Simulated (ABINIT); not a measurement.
# Pb (Lead): phonons and their coupling to the electrons, part 2 of 2

Aim: phonons of metallic Pb (Lead) and how strongly they couple to the electrons.

ABINIT 10.8.3; DFT LDA, scalar-relativistic, plane waves, PseudoDojo norm-conserving pseudopotentials.

So far, electron-phonon coupling constant: step 10 (coupling on the Fermi surface) 1.64. Also logarithmic mean frequency weighted by the coupling (K): step 10 76.4. The relaxed cell has a = 4.876 Å (conventional setting).

## 11. Coupling on the Fermi surface

The same sum with Gaussians of 0.14 eV shows how far λ hangs on the way of summing.

eph.abi reads:

```
# electron-phonon driver
optdriver 7
eph_task 1
getwfk_filepath "nscfo_WFK"
getddb_filepath "all_DDB"
getdvdb_filepath "all_DVDB"
ddb_ngqpt 4 4 4
eph_intmeth 1
eph_fsmear 0.005
eph_fsewin 0.15
symdynmat 0
dipdip 0
dipquad 0
quadquad 0
ph_ngqpt 12 12 12
ph_nqshift 1
ph_qshift 0.0 0.0 0.0
ph_intmeth 1
ph_smear 3.0 meV
ph_ndivsm 8
ph_nqpath 3
ph_qpath 
    0.0 0.0 0.0
    0.5 0.0 0.5
    0.625 0.25 0.625
prtphdos 0

# basis, mesh and filling
ecut 24.0
ngkpt 24 24 24
nshiftk 1
shiftk 0.0 0.0 0.0
istwfk *1
occopt 7
tsmear 0.01
nband 13
nstep 100
diemac 1000000.0
prtebands 0
prtgsr 0

# cell and atoms
acell 3*1.0 Angstrom
rprim 
    0.0 2.437870892 2.437870892
    2.437870892 0.0 2.437870892
    2.437870892 2.437870892 0.0
ntypat 1
znucl 82
natom 1
typat 1
xred 
    0.0 0.0 0.0
pp_dirpath "./pseudo"
pseudos "Pb.upf"
```

Launch:

```console
> OMP_NUM_THREADS=1 mpirun -n 8 abinit eph.abi > eph.log
```

It took 84 s on 8 MPI ranks of Arm Neoverse V1, shared host.

Read from the output:

```
electron-phonon coupling constant                   : 1.649
logarithmic mean frequency weighted by the coupling : 68.2 K
```

Couplings of single modes at the solved wavevectors; frequencies and widths converted from Hartree. Mode couplings:

| q (fractions) | mode | frequency (cm⁻¹) | lambda | linewidth (GHz) |
| --- | --- | --- | --- | --- |
| 0.25 0 0 | 1 | 24.8 | 0.741 | 2.66 |
| 0.25 0 0 | 2 | 24.8 | 0.741 | 2.66 |
| 0.25 0 0 | 3 | 57.1 | 0.746 | 14.1 |
| 0.5 0 0 | 1 | 34.2 | 0.2843 | 1.93 |
| 0.5 0 0 | 2 | 34.2 | 0.2843 | 1.93 |
| 0.5 0 0 | 3 | 76.1 | 0.4273 | 14.38 |
| 0.25 0.25 0 | 1 | 36.6 | 0.6631 | 5.17 |
| 0.25 0.25 0 | 2 | 36.6 | 0.6631 | 5.17 |
| 0.25 0.25 0 | 3 | 60.2 | 0.6325 | 13.33 |
| 0.5 0.25 0 | 1 | 41.2 | 0.4252 | 4.19 |
| 0.5 0.25 0 | 2 | 54.2 | 0.2051 | 3.5 |
| 0.5 0.25 0 | 3 | 69.4 | 0.4115 | 11.51 |
| -0.25 0.25 0 | 1 | 35.5 | 0.4947 | 3.61 |
| -0.25 0.25 0 | 2 | 54 | 0.1999 | 3.38 |
| -0.25 0.25 0 | 3 | 66.4 | 1.244 | 31.83 |
| 0.5 0.5 0 | 1 | 37 | 1.362 | 10.85 |
| 0.5 0.5 0 | 2 | 37 | 1.362 | 10.85 |
| 0.5 0.5 0 | 3 | 70.5 | 0.5647 | 16.29 |
| -0.25 0.5 0.25 | 1 | 52.2 | 0.5176 | 8.18 |
| -0.25 0.5 0.25 | 2 | 57.9 | 0.8938 | 17.42 |
| -0.25 0.5 0.25 | 3 | 57.9 | 0.8938 | 17.42 |

ω_log is not in the output file: it is worked out here from the mode couplings with the weights of the stars. The run also writes an interpolated α²F; it is smeared by 3 meV, which distorts soft spectra, and is not used here.

λ sums to 1.6 on the q mesh, where the acoustic modes at Γ count as zero, against 1.6 by tetrahedra; the strongest single coupling, 1.4, is that of mode 1 at q = (0.5 0.5 0).

## 12. Coupling on the Fermi surface

The same sum with Gaussians of 0.27 eV shows how far λ hangs on the way of summing.

eph.abi, as its differences from that of step 11:

```diff
@@ -8,3 +8,3 @@
 eph_intmeth 1
-eph_fsmear 0.005
+eph_fsmear 0.01
 eph_fsewin 0.15
```

It took 83 s on 8 MPI ranks; 11 min of CPU time.

Read from the output:

```
electron-phonon coupling constant                   : 1.089
logarithmic mean frequency weighted by the coupling : 66.9 K
```

Couplings of single modes at the solved wavevectors; frequencies and widths converted from Hartree. Mode couplings:

| q (fractions) | mode | frequency (cm⁻¹) | lambda | linewidth (GHz) |
| --- | --- | --- | --- | --- |
| 0.25 0 0 | 1 | 24.8 | 0.5869 | 2.1 |
| 0.25 0 0 | 2 | 24.8 | 0.5869 | 2.1 |
| 0.25 0 0 | 3 | 57.1 | 0.4438 | 8.39 |
| 0.5 0 0 | 1 | 34.2 | 0.3234 | 2.2 |
| 0.5 0 0 | 2 | 34.2 | 0.3234 | 2.2 |
| 0.5 0 0 | 3 | 76.1 | 0.2464 | 8.29 |
| 0.25 0.25 0 | 1 | 36.6 | 0.3575 | 2.79 |
| 0.25 0.25 0 | 2 | 36.6 | 0.3575 | 2.79 |
| 0.25 0.25 0 | 3 | 60.2 | 0.397 | 8.36 |
| 0.5 0.25 0 | 1 | 41.2 | 0.361 | 3.56 |
| 0.5 0.25 0 | 2 | 54.2 | 0.1585 | 2.71 |
| 0.5 0.25 0 | 3 | 69.4 | 0.3328 | 9.31 |
| -0.25 0.25 0 | 1 | 35.5 | 0.3336 | 2.44 |
| -0.25 0.25 0 | 2 | 54 | 0.1722 | 2.91 |
| -0.25 0.25 0 | 3 | 66.4 | 0.5584 | 14.3 |
| 0.5 0.5 0 | 1 | 37 | 0.5702 | 4.54 |
| 0.5 0.5 0 | 2 | 37 | 0.5702 | 4.54 |
| 0.5 0.5 0 | 3 | 70.5 | 0.5169 | 14.91 |
| -0.25 0.5 0.25 | 1 | 52.2 | 0.304 | 4.81 |
| -0.25 0.5 0.25 | 2 | 57.9 | 0.5412 | 10.55 |
| -0.25 0.5 0.25 | 3 | 57.9 | 0.5412 | 10.55 |

ω_log is not in the output file: it is worked out here from the mode couplings with the weights of the stars. The run also writes an interpolated α²F; it is smeared by 3 meV, which distorts soft spectra, and is not used here.

λ sums to 1.1 on the q mesh, where the acoustic modes at Γ count as zero, against 1.6 by tetrahedra; the strongest single coupling, 0.59, is that of mode 1 at q = (0.25 0 0).

## 13. The ways of summing compared

On a dense enough mesh, tetrahedra and narrow Gaussians give the same coupling.

λ by way of summing:

| Fermi-surface sums | lambda (q mesh) | ω_log (K) | CPU time (s) |
| --- | --- | --- | --- |
| tetrahedra | 1.643 | 76.4 | 375.2 |
| Gaussian 0.005 Ha | 1.649 | 68.2 | 673.2 |
| Gaussian 0.01 Ha | 1.089 | 66.9 | 664.2 |

An estimate of Tc was made after this but is left out: it hangs exponentially on λ, which these sums or this cell don't settle.

On the q mesh λ spans 1.1 to 1.6, so the value hangs on the way of summing and is not settled.

## 14. Summary of results

| Property | Result |
| --- | --- |
| space group after relaxation | Fm-3m |
| volume per atom | 29.0 Å³ |
| q mesh | 4×4×4 |
| lowest mode on the q mesh (acoustic ones at the zone centre apart) | 24.4 cm⁻¹ |
| zero-point energy per atom | 9.27 meV |
| heat capacity at 300 K | 24.8 J/(mol atoms K) |
| vibrational entropy at 300 K | 61.9 J/(mol atoms K) |
| electron-phonon coupling constant | 1.64 |
| logarithmic mean frequency weighted by the coupling | 76.4 K |
| density of states at the Fermi level | 0.497 states/eV/cell |
| imaginary modes on the q mesh | none |

**Reading.** These meshes don't fix the electron-phonon coupling of Pb (Lead): λ on the q mesh runs from 1.1 to 1.6 with the way of summing, strong coupling throughout. Pb (Lead) is dynamically stable on the 4×4×4 mesh; its spectrum reaches 76 cm⁻¹. The base run prints -0.38 GPa, mostly the error of a finite basis; the relaxation, with a smoothed and higher cutoff, had brought the cell to rest. These are harmonic frequencies at zero temperature: anharmonic shifts and linewidths and thermal expansion are left out. Spin-orbit coupling is left out, which can matter for the heavy elements here. In a metal the frequencies hang on the k mesh and the smearing, most of all near Kohn anomalies.

[Host names and launcher messages were left out of these logs when they were recorded.]

[Logs are printed without paths, hosts, clocks, repeated set-up lines and the standing remarks that a program may print on its own settings, such as how far it seeks lower states.]

[Hosts, paths, dates, database ids (printed as entryN), source tags and the programs' standing remarks are cut or masked in the printed files.]
